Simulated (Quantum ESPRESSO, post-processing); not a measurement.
# Pt(100) under a row of overlayers, part 11 of 11

Wanted: work-function changes of Pt(100) along a row of adsorbates.

Quantum ESPRESSO 7.5; plane-wave DFT, PBE, GBRV ultrasoft pseudopotentials.

So far. Step 16 (Relaxation with pw.x, Pb overlayer): The relaxation lowers the energy by 53 meV an atom. On the free atoms the largest force ends at 0.017 eV/Å. Step 17 (Self-consistent run, Pb overlayer, with startingpot = …): From atomic densities this run did not converge under open boundaries; a start from the density of a periodic run is one way round.

## (19) Ground state, Pb overlayer

The run with open boundaries is repeated, now from the density of the periodic run.

File Pb.esm.in:

```
&control
  prefix = 'Pb.esm'
  outdir = './out'
  pseudo_dir = './pseudo'
  calculation = 'scf'
  tprnfor = .true.
/
&system
  ibrav = 0
  nat = 6
  ntyp = 2
  ecutwfc = 40
  ecutrho = 200
  occupations = 'smearing'
  smearing = 'mv'
  degauss = 0.02
  assume_isolated = 'esm'
  esm_bc = 'bc1'
/
&electrons
  conv_thr = 1e-07
  mixing_beta = 0.4
  electron_maxstep = 120
  mixing_mode = 'local-TF'
  startingpot = 'file'
/
ATOMIC_SPECIES
  Pt  195.0840  pt_pbe_v1.4.uspp.F.UPF
  Pb  207.2000  pb_pbe_v1.uspp.F.UPF
CELL_PARAMETERS angstrom
  2.77185858225127 0.00000000000000 0.00000000000000
  0.00000000000000 2.77185858225127 0.00000000000000
  0.00000000000000 0.00000000000000 26.84000000000000
ATOMIC_POSITIONS crystal
  Pt  0.000000000000 0.000000000000 -0.192811626300
  Pt  0.500000000000 0.500000000000 -0.119786291000
  Pt  0.000000000000 0.000000000000 -0.046760955700
  Pt  0.500000000000 0.500000000000 0.028744001100
  Pt  0.000000000000 0.000000000000 0.105200928200
  Pb  0.500000000000 0.500000000000 0.192811626300
K_POINTS automatic
  10 10 1 0 0 0
```

Command:

```bash
cp -r out/Pb.esm.pre.save out/Pb.esm.save
OMP_NUM_THREADS=1 mpirun -n 4 pw.x -nk 4 -in Pb.esm.in > Pb.esm.out
```

The program printed:

```text
[banner, memory and clock lines left out]
Program PWSCF v.7.5 starts
[citation notice left out]

[...]
Message from routine setup:
[...]
bravais-lattice index     =            0
     lattice parameter (alat)  =       5.2381  a.u.
     unit-cell volume          =    1391.6219 (a.u.)^3
     number of atoms/cell      =            6
     number of atomic types    =            2
     number of electrons       =        94.00
     number of Kohn-Sham states=           56
     kinetic-energy cutoff     =      40.0000  Ry
     charge density cutoff     =     200.0000  Ry
     scf convergence threshold =      1.0E-07
     mixing beta               =       0.4000
     number of iterations used =            8  local-TF  mixing
     Exchange-correlation= SLA  PW   PBE  PBE
                           (   1   4   3   4   0   0   0)

     Effective Screening Medium Method
     Boundary Conditions: Vacuum-Slab-Vacuum
     total charge in unit cell        =   0.0000
     grid points for fit at edges     =        4

[...]
PseudoPot. # 1 for Pt read from file:
     ./pseudo/pt_pbe_v1.4.uspp.F.UPF
     Pseudo is Ultrasoft + core correction, Zval = 16.0
     Generated by new atomic code, or converted to UPF format
     Using radial grid of  985 points,  6 beta functions with:
                l(1) =   0
                l(2) =   0
                l(3) =   1
                l(4) =   1
                l(5) =   2
                l(6) =   2
     Q(r) pseudized with  8 coefficients,  rinner =    1.300   1.300   1.300
                                                       1.300   1.300

     PseudoPot. # 2 for Pb read from file:
     ./pseudo/pb_pbe_v1.uspp.F.UPF
     Pseudo is Ultrasoft + core correction, Zval = 14.0
     Generated by new atomic code, or converted to UPF format
     Using radial grid of  899 points,  6 beta functions with:
                l(1) =   0
                l(2) =   0
                l(3) =   1
                l(4) =   1
                l(5) =   2
                l(6) =   2
     Q(r) pseudized with  6 coefficients,  rinner =    1.000   1.000   1.000
                                                       1.000   1.000

     atomic species   valence    mass     pseudopotential
     Pt               16.00   195.08400     Pt( 1.00)
     Pb               14.00   207.20000     Pb( 1.00)

      8 Sym. Ops. (no inversion) found

[...]
number of k points=    21  Marzari-Vanderbilt smearing, width (Ry)=  0.0200
[...]
Dense  grid:    66601 G-vectors     FFT dimensions: (  24,  24, 240)

     Smooth grid:    47617 G-vectors     FFT dimensions: (  24,  24, 216)

     Check: negative core charge=   -0.000003

     The initial density is read from file :
     ./out/Pb.esm.save/charge-density

     negative rho (up, down):  9.186E-01 0.000E+00
     Starting wfcs are   69 randomized atomic wfcs

     per-process dynamical memory:    79.6 Mb

     Self-consistent Calculation

     iteration #  1     ecut=    40.00 Ry     beta= 0.40
     Davidson diagonalization with overlap
     c_bands:  5 eigenvalues not converged
     c_bands:  5 eigenvalues not converged
     c_bands:  4 eigenvalues not converged
     c_bands:  4 eigenvalues not converged
     c_bands:  2 eigenvalues not converged
     c_bands:  1 eigenvalues not converged
     ethr =  1.00E-05,  avg # of iterations = 40.0

     negative rho (up, down):  9.177E-01 0.000E+00

     total energy              =   -1217.43458212 Ry
     estimated scf accuracy    <       7.32239197 Ry

     iteration #  2     ecut=    40.00 Ry     beta= 0.40
[...]
negative rho (up, down):  9.185E-01 0.000E+00

[...]
total energy              =   -1217.48405164 Ry
     estimated scf accuracy    <       0.50548415 Ry

     iteration #  3     ecut=    40.00 Ry     beta= 0.40
[...]
negative rho (up, down):  9.201E-01 0.000E+00

[...]
total energy              =   -1217.48665946 Ry
     estimated scf accuracy    <       0.27116987 Ry

     iteration #  4     ecut=    40.00 Ry     beta= 0.40
[...]
negative rho (up, down):  9.207E-01 0.000E+00

[...]
total energy              =   -1217.48826026 Ry
     estimated scf accuracy    <       0.01382732 Ry

     iteration #  5     ecut=    40.00 Ry     beta= 0.40
[...]
c_bands:  1 eigenvalues not converged
[...]
negative rho (up, down):  9.209E-01 0.000E+00

[...]
total energy              =   -1217.48843167 Ry
     estimated scf accuracy    <       0.00256911 Ry

     iteration #  6     ecut=    40.00 Ry     beta= 0.40
[...]
c_bands:  1 eigenvalues not converged
     c_bands:  1 eigenvalues not converged
     c_bands:  1 eigenvalues not converged
     c_bands:  1 eigenvalues not converged
[...]
negative rho (up, down):  9.204E-01 0.000E+00

[...]
total energy              =   -1217.48932736 Ry
     estimated scf accuracy    <       0.01196762 Ry

[...]
iteration # 31     ecut=    40.00 Ry     beta= 0.40
[...]
negative rho (up, down):  9.186E-01 0.000E+00

[...]
total energy              =   -1217.48972211 Ry
     estimated scf accuracy    <       0.00000045 Ry

     iteration # 32     ecut=    40.00 Ry     beta= 0.40
[...]
negative rho (up, down):  9.186E-01 0.000E+00

[...]
total energy              =   -1217.48972532 Ry
     estimated scf accuracy    <       0.00000029 Ry

     iteration # 33     ecut=    40.00 Ry     beta= 0.40
[...]
negative rho (up, down):  9.186E-01 0.000E+00

[...]
total energy              =   -1217.48972586 Ry
     estimated scf accuracy    <       0.00000019 Ry

     iteration # 34     ecut=    40.00 Ry     beta= 0.40
[...]
negative rho (up, down):  9.186E-01 0.000E+00

[...]
End of self-consistent calculation

          k = 0.0000 0.0000 0.0000 (  6007 PWs)   bands (ev):

   -57.4461 -57.2388 -57.2120 -57.2120 -57.1087 -57.1087 -57.0710 -56.9758
   -56.9758 -56.8590 -56.7798 -56.7798 -56.5521 -56.5521 -56.4749 -23.2851
   -22.6073 -21.6091 -21.6091 -21.4294 -17.5089 -14.0749 -12.8392 -11.5670
   -11.1457 -10.8051 -10.7786 -10.1913  -9.5322  -8.8686  -8.4096  -8.3678
    -7.8720  -7.8720  -7.1104  -7.1104  -6.9962  -6.9117  -6.3016  -6.1550
    -6.1550  -5.8596  -5.4725  -5.4184  -5.0879  -5.0879  -5.0163  -4.6298
    -4.4033  -4.2694  -4.2694  -3.1649  -2.0837  -0.8838   0.6092   1.0535

          k = 0.0000 0.1000 0.0000 (  5981 PWs)   bands (ev):

   -57.4406 -57.2677 -57.2079 -57.2070 -57.1385 -57.1077 -57.0664 -56.9992
   -56.9742 -56.8577 -56.8022 -56.7783 -56.5753 -56.5505 -56.4728 -23.2027
   -22.5286 -21.6836 -21.6030 -21.4830 -17.3172 -13.8193 -12.6132 -11.3647
   -10.9534 -10.6281 -10.5902 -10.0298  -9.4093  -8.7889  -8.3479  -8.2637
    -7.9637  -7.8129  -7.5328  -7.1463  -7.1394  -6.7722  -6.3775  -6.3476
    -6.2644  -5.9132  -5.6770  -5.5395  -5.3846  -5.1433  -4.8710  -4.7766
    -4.5364  -4.2078  -3.9985  -2.3049  -1.7023  -0.6710   0.7663   1.1825

[...]
the Fermi energy is    -4.4814 ev

!    total energy              =   -1217.48973974 Ry
     estimated scf accuracy    <       0.00000008 Ry
     smearing contrib. (-TS)   =      -0.00112271 Ry
     internal energy E=F+TS    =   -1217.48861703 Ry

     The total energy is F=E-TS. E is the sum of the following terms:
     one-electron contribution =   30589.11291068 Ry
     hartree contribution      =  -15298.04935490 Ry
     xc contribution           =    -348.05556473 Ry
     ewald contribution        =  -16160.49660808 Ry

     convergence has been achieved in  34 iterations

     negative rho (up, down):  9.186E-01 0.000E+00

     Forces acting on atoms (cartesian axes, Ry/au):

     atom    1 type  1   force =     0.00000000    0.00000000   -0.00245081
     atom    2 type  1   force =     0.00000000    0.00000000   -0.00988343
     atom    3 type  1   force =     0.00000000    0.00000000    0.01248077
     atom    4 type  1   force =     0.00000000    0.00000000   -0.00063045
     atom    5 type  1   force =     0.00000000    0.00000000    0.00027157
     atom    6 type  2   force =     0.00000000    0.00000000   -0.00087511

     Total force =     0.016146     Total SCF correction =     0.003200
     SCF correction compared to forces is large: reduce conv_thr to get better values

[...]
```

It took 3.5 min on 4 MPI ranks of Arm Neoverse V1, shared host; peak memory 0.65 GiB.

This step gave:

- free energy: -16564.7918 eV
- Fermi energy: -4.481 eV
- vacuum line at the lower end of the cell, over the Fermi level: 5.675 eV
- vacuum line at the upper end of the cell, over the Fermi level: 3.288 eV

Electrostatic potential energy of an electron; zero at the Fermi level. The potential energy, planar mean by z:

```csv
z (Å),"potential energy, planar mean (eV)"
-13.0,5.67
-12.5,5.67
-12.0,5.67
-11.5,5.67
-11.0,5.67
-10.5,5.67
-10.0,5.67
-9.5,5.67
-9.0,5.67
-8.5,5.67
-8.0,5.65
-7.5,5.58
-7.0,5.28
-6.5,4.03
-6.0,-1.25
-5.5,-16.8
-5.0,-19.9
-4.5,-6.65
-4.0,-4.41
-3.5,-18.5
-3.0,-19.7
-2.5,-6.09
-2.0,-5.20
-1.5,-19.2
-1.0,-19.0
-0.5,-4.70
0.0,-4.18
0.5,-18.5
1.0,-19.4
1.5,-5.16
2.0,-3.09
2.5,-17.2
3.0,-20.0
3.5,-6.52
4.0,-1.26
4.5,-10.6
5.0,-22.7
5.5,-20.0
6.0,-6.19
6.5,0.952
7.0,2.65
7.5,3.11
8.0,3.24
8.5,3.27
9.0,3.28
9.5,3.29
10.0,3.29
10.5,3.29
11.0,3.29
11.5,3.29
12.0,3.29
12.5,3.29
13.0,3.29
```

The covered face stands at 3.29 eV against 5.70 eV when clean.

Inside the slab this potential holds the local part of the pseudopotentials, which can be repulsive at the nuclei; only its value in the vacuum has a meaning of its own.

## (20) Projected density of states, Pb overlayer

File Pb.pdos.in:

```
&projwfc
  prefix = 'Pb.esm'
  outdir = './out'
  filpdos = 'Pb.pdos'
  Emin = -12.481
  Emax = -0.481
  DeltaE = 0.1
  ngauss = 0
  degauss = 0.01
/
```

Command:

```bash
OMP_NUM_THREADS=1 mpirun -n 4 projwfc.x -in Pb.pdos.in > Pb.pdos.out
```

The program printed:

```text
[banner, memory and clock lines left out]
Program PROJWFC v.7.5 starts

          URL

     ./out/Pb.esm.save/

     IMPORTANT: XC functional enforced from input :
     Exchange-correlation= PBE
                           (   1   4   3   4   0   0   0)
     Any further DFT definition will be discarded
     Please, verify this is what you really want

     Check: negative core charge=   -0.000003

     negative rho (up, down):  9.186E-01 0.000E+00

     Gaussian broadening (read from input): ngauss,degauss=   0    0.010000

     Calling projwave ....
     one sub-group per band group will be used

     linear algebra parallelized on   4 procs

  Problem Sizes
  natomwfc =           69
  nx       =           35
  nbnd     =           56
  nkstot   =           21
  npwx     =         1588
  nkb      =          108

     Atomic states used for projection
     (read from pseudopotential files):

     state #   1: atom   1 (Pt ), wfc  1 (l=1 m= 1)
     state #   2: atom   1 (Pt ), wfc  1 (l=1 m= 2)
     state #   3: atom   1 (Pt ), wfc  1 (l=1 m= 3)
     state #   4: atom   1 (Pt ), wfc  2 (l=2 m= 1)
     state #   5: atom   1 (Pt ), wfc  2 (l=2 m= 2)
     state #   6: atom   1 (Pt ), wfc  2 (l=2 m= 3)
     state #   7: atom   1 (Pt ), wfc  2 (l=2 m= 4)
     state #   8: atom   1 (Pt ), wfc  2 (l=2 m= 5)
     state #   9: atom   1 (Pt ), wfc  3 (l=0 m= 1)
     state #  10: atom   1 (Pt ), wfc  4 (l=1 m= 1)
     state #  11: atom   1 (Pt ), wfc  4 (l=1 m= 2)
     state #  12: atom   1 (Pt ), wfc  4 (l=1 m= 3)
     state #  13: atom   2 (Pt ), wfc  1 (l=1 m= 1)
     state #  14: atom   2 (Pt ), wfc  1 (l=1 m= 2)
     state #  15: atom   2 (Pt ), wfc  1 (l=1 m= 3)
     state #  16: atom   2 (Pt ), wfc  2 (l=2 m= 1)
     state #  17: atom   2 (Pt ), wfc  2 (l=2 m= 2)
     state #  18: atom   2 (Pt ), wfc  2 (l=2 m= 3)
     state #  19: atom   2 (Pt ), wfc  2 (l=2 m= 4)
     state #  20: atom   2 (Pt ), wfc  2 (l=2 m= 5)
     state #  21: atom   2 (Pt ), wfc  3 (l=0 m= 1)
     state #  22: atom   2 (Pt ), wfc  4 (l=1 m= 1)
     state #  23: atom   2 (Pt ), wfc  4 (l=1 m= 2)
     state #  24: atom   2 (Pt ), wfc  4 (l=1 m= 3)
     state #  25: atom   3 (Pt ), wfc  1 (l=1 m= 1)
     state #  26: atom   3 (Pt ), wfc  1 (l=1 m= 2)
     state #  27: atom   3 (Pt ), wfc  1 (l=1 m= 3)
     state #  28: atom   3 (Pt ), wfc  2 (l=2 m= 1)
     state #  29: atom   3 (Pt ), wfc  2 (l=2 m= 2)
     state #  30: atom   3 (Pt ), wfc  2 (l=2 m= 3)
     state #  31: atom   3 (Pt ), wfc  2 (l=2 m= 4)
     state #  32: atom   3 (Pt ), wfc  2 (l=2 m= 5)
     state #  33: atom   3 (Pt ), wfc  3 (l=0 m= 1)
     state #  34: atom   3 (Pt ), wfc  4 (l=1 m= 1)
     state #  35: atom   3 (Pt ), wfc  4 (l=1 m= 2)
     state #  36: atom   3 (Pt ), wfc  4 (l=1 m= 3)
     state #  37: atom   4 (Pt ), wfc  1 (l=1 m= 1)
     state #  38: atom   4 (Pt ), wfc  1 (l=1 m= 2)
     state #  39: atom   4 (Pt ), wfc  1 (l=1 m= 3)
     state #  40: atom   4 (Pt ), wfc  2 (l=2 m= 1)
     state #  41: atom   4 (Pt ), wfc  2 (l=2 m= 2)
     state #  42: atom   4 (Pt ), wfc  2 (l=2 m= 3)
     state #  43: atom   4 (Pt ), wfc  2 (l=2 m= 4)
     state #  44: atom   4 (Pt ), wfc  2 (l=2 m= 5)
     state #  45: atom   4 (Pt ), wfc  3 (l=0 m= 1)
     state #  46: atom   4 (Pt ), wfc  4 (l=1 m= 1)
     state #  47: atom   4 (Pt ), wfc  4 (l=1 m= 2)
     state #  48: atom   4 (Pt ), wfc  4 (l=1 m= 3)
     state #  49: atom   5 (Pt ), wfc  1 (l=1 m= 1)
     state #  50: atom   5 (Pt ), wfc  1 (l=1 m= 2)
     state #  51: atom   5 (Pt ), wfc  1 (l=1 m= 3)
     state #  52: atom   5 (Pt ), wfc  2 (l=2 m= 1)
     state #  53: atom   5 (Pt ), wfc  2 (l=2 m= 2)
     state #  54: atom   5 (Pt ), wfc  2 (l=2 m= 3)
     state #  55: atom   5 (Pt ), wfc  2 (l=2 m= 4)
     state #  56: atom   5 (Pt ), wfc  2 (l=2 m= 5)
     state #  57: atom   5 (Pt ), wfc  3 (l=0 m= 1)
     state #  58: atom   5 (Pt ), wfc  4 (l=1 m= 1)
     state #  59: atom   5 (Pt ), wfc  4 (l=1 m= 2)
     state #  60: atom   5 (Pt ), wfc  4 (l=1 m= 3)
     state #  61: atom   6 (Pb ), wfc  1 (l=2 m= 1)
     state #  62: atom   6 (Pb ), wfc  1 (l=2 m= 2)
     state #  63: atom   6 (Pb ), wfc  1 (l=2 m= 3)
     state #  64: atom   6 (Pb ), wfc  1 (l=2 m= 4)
     state #  65: atom   6 (Pb ), wfc  1 (l=2 m= 5)
     state #  66: atom   6 (Pb ), wfc  2 (l=0 m= 1)
     state #  67: atom   6 (Pb ), wfc  3 (l=1 m= 1)
     state #  68: atom   6 (Pb ), wfc  3 (l=1 m= 2)
     state #  69: atom   6 (Pb ), wfc  3 (l=1 m= 3)

[... projections of each state ...]
Lowdin Charges:

     Atom #   1: total charge =  15.9687, s =  0.4483,
     Atom #   1: total charge =  15.9687, p =  6.7870, pz=  2.1817, px=  2.3026, py=  2.3026,
     Atom #   1: total charge =  15.9687, d =  8.7334, dz2=  1.8446, dxz=  1.7472, dyz=  1.7472, dx2-y2=  1.5862, dxy=  1.8082,
     Atom #   2: total charge =  16.0076, s =  0.3539,
     Atom #   2: total charge =  16.0076, p =  7.0287, pz=  2.3645, px=  2.3321, py=  2.3321,
     Atom #   2: total charge =  16.0076, d =  8.6250, dz2=  1.8320, dxz=  1.6385, dyz=  1.6385, dx2-y2=  1.6753, dxy=  1.8407,
     Atom #   3: total charge =  15.9869, s =  0.3492,
     Atom #   3: total charge =  15.9869, p =  6.9951, pz=  2.3347, px=  2.3302, py=  2.3302,
     Atom #   3: total charge =  15.9869, d =  8.6425, dz2=  1.8180, dxz=  1.6674, dyz=  1.6674, dx2-y2=  1.6715, dxy=  1.8183,
     Atom #   4: total charge =  16.0273, s =  0.3556,
     Atom #   4: total charge =  16.0273, p =  7.0010, pz=  2.3426, px=  2.3292, py=  2.3292,
     Atom #   4: total charge =  16.0273, d =  8.6706, dz2=  1.7934, dxz=  1.7015, dyz=  1.7015, dx2-y2=  1.6262, dxy=  1.8480,
     Atom #   5: total charge =  16.3382, s =  0.4286,
     Atom #   5: total charge =  16.3382, p =  7.0731, pz=  2.3518, px=  2.3606, py=  2.3606,
     Atom #   5: total charge =  16.3382, d =  8.8366, dz2=  1.8033, dxz=  1.7655, dyz=  1.7655, dx2-y2=  1.6205, dxy=  1.8817,
     Atom #   6: total charge =  13.5897, s =  1.4404,
     Atom #   6: total charge =  13.5897, p =  2.1809, pz=  0.7343, px=  0.7233, py=  0.7233,
     Atom #   6: total charge =  13.5897, d =  9.9684, dz2=  1.9937, dxz=  1.9958, dyz=  1.9958, dx2-y2=  1.9869, dxy=  1.9962,
     Spilling Parameter:   0.0009

Note: The following floating-point exceptions are signalling: IEEE_DIVIDE_BY_ZERO IEEE_UNDERFLOW_FLAG
Note: The following floating-point exceptions are signalling: IEEE_DIVIDE_BY_ZERO IEEE_UNDERFLOW_FLAG
Note: The following floating-point exceptions are signalling: IEEE_DIVIDE_BY_ZERO IEEE_UNDERFLOW_FLAG
Note: The following floating-point exceptions are signalling: IEEE_DIVIDE_BY_ZERO IEEE_UNDERFLOW_FLAG
```

The job ended after 1.8 s (4 MPI ranks; peak memory 0.09 GiB; 7 s of CPU time).

This step gave:

| Property | Result |
| --- | --- |
| spilling of the projection | 9.00e-4 |

Projected DOS an atom over height of the atomic layer and energy from the Fermi level. Columns are the atomic layers from the bottom up.

Ten even steps from '_' (0.05 states/eV) to '@' (2.42 states/eV), each cell a mean:
```
..____....::
..____......
--------::..
####%%**++..
##++==**++..
@@++--==**__
@@==++++++__
%%==****##..
##--==++##..
%%====##%%..
++****++**..
**%%@@##%%..
==++**++%%::
==**++**##..
--++======__
--**--**==__
--##++**--__
::**##==::__
__----::..__
__::::..____
____________
__________..
```
Columns: height of the atomic layer (Å) from -5.18 to 5.18 (not evenly spaced); rows upwards: energy from the Fermi level (eV) from -8.00 to 1.40.

The atomic orbitals miss 0.1 % of the occupied states; for empty states the projections can miss much more.

## (21) The series side by side

Against the clean face, with Pauling's electronegativity for orientation:

```csv
overlayer,electronegativity,height over the top plane (Å),change of work function (eV)
Ge,2.01,1.84,-0.99
Sn,1.96,2.19,-1.72
Pb,2.33,2.35,-2.42
```

All levels:

```csv
level,covered face (eV),bare face (eV),CPU time (s)
clean,5.705,5.705,479.1
Ge,4.71,5.695,591.4
Sn,3.99,5.682,573.5
Pb,3.288,5.675,850.4
```

## (22) A check by hand

Under Pb the faces differ by -2.39 eV. By the Helmholtz relation p = −Δφ A/180.95 = +0.1014 e Å a cell, or +0.49 D.

## (23) Summary of results

| Property | Result |
| --- | --- |
| work function of the clean face | 5.70 eV |
| change under Ge | -0.99 eV |
| change under Sn | -1.72 eV |
| change under Pb | -2.42 eV |

**Reading.** On a clean face of 5.70 eV the changes run from -2.42 eV (Pb) to -0.99 eV (Ge) (PBE, GBRV ultrasoft). Electronegativity alone doesn't order the changes: height, charge transfer and the push-back of the metal's own spill-out all enter the dipole. Of 4 overlayers planned, 3 are shown; the others were not run or did not converge. The bare face moves by 0.03 eV over the row; it should not move at all, so the changes above are uncertain by about as much. Full 1×1 monolayers on one site are model structures; at this coverage neighbours depolarise each other, and real layers may take other sites or reconstruct. The upper layers were relaxed under PBE at the tabulated lattice constant. Spin-orbit coupling is left out; depending on the atoms that carry the levels of interest, it can split and shift them by tenths of an eV to an eV or more.

Comparison with the measured values:

| quantity | measured | PBE, GBRV ultrasoft, clean |
| --- | --- | --- |
| work function (clean (100) face, which reconstructs) (eV) | 5.7 | 5.70 (+0.00 eV) |

Measured values from arxiv:1902.07811 (2019).

How well it matches: The work function is off by +0.00 eV: good agreement. The grades are ours: good and fair within 3 and 7 % for the work function. Other measurements of the same face can differ from the value quoted by 0.1 to 0.2 eV.

[Logs are printed without paths, hosts, clocks, repeated set-up lines and the standing remarks that a program may print on its own settings, such as how far it seeks lower states.]

[Hosts, paths, dates, database ids (printed as entryN), source tags and the programs' standing remarks are cut or masked in the printed files.]

[Maps of the electrostatic potential energy from the unnamed code leave out the sawtooth potential of an applied field or a dipole correction, so their vacuum need not be flat; planar profiles and work functions include it.]
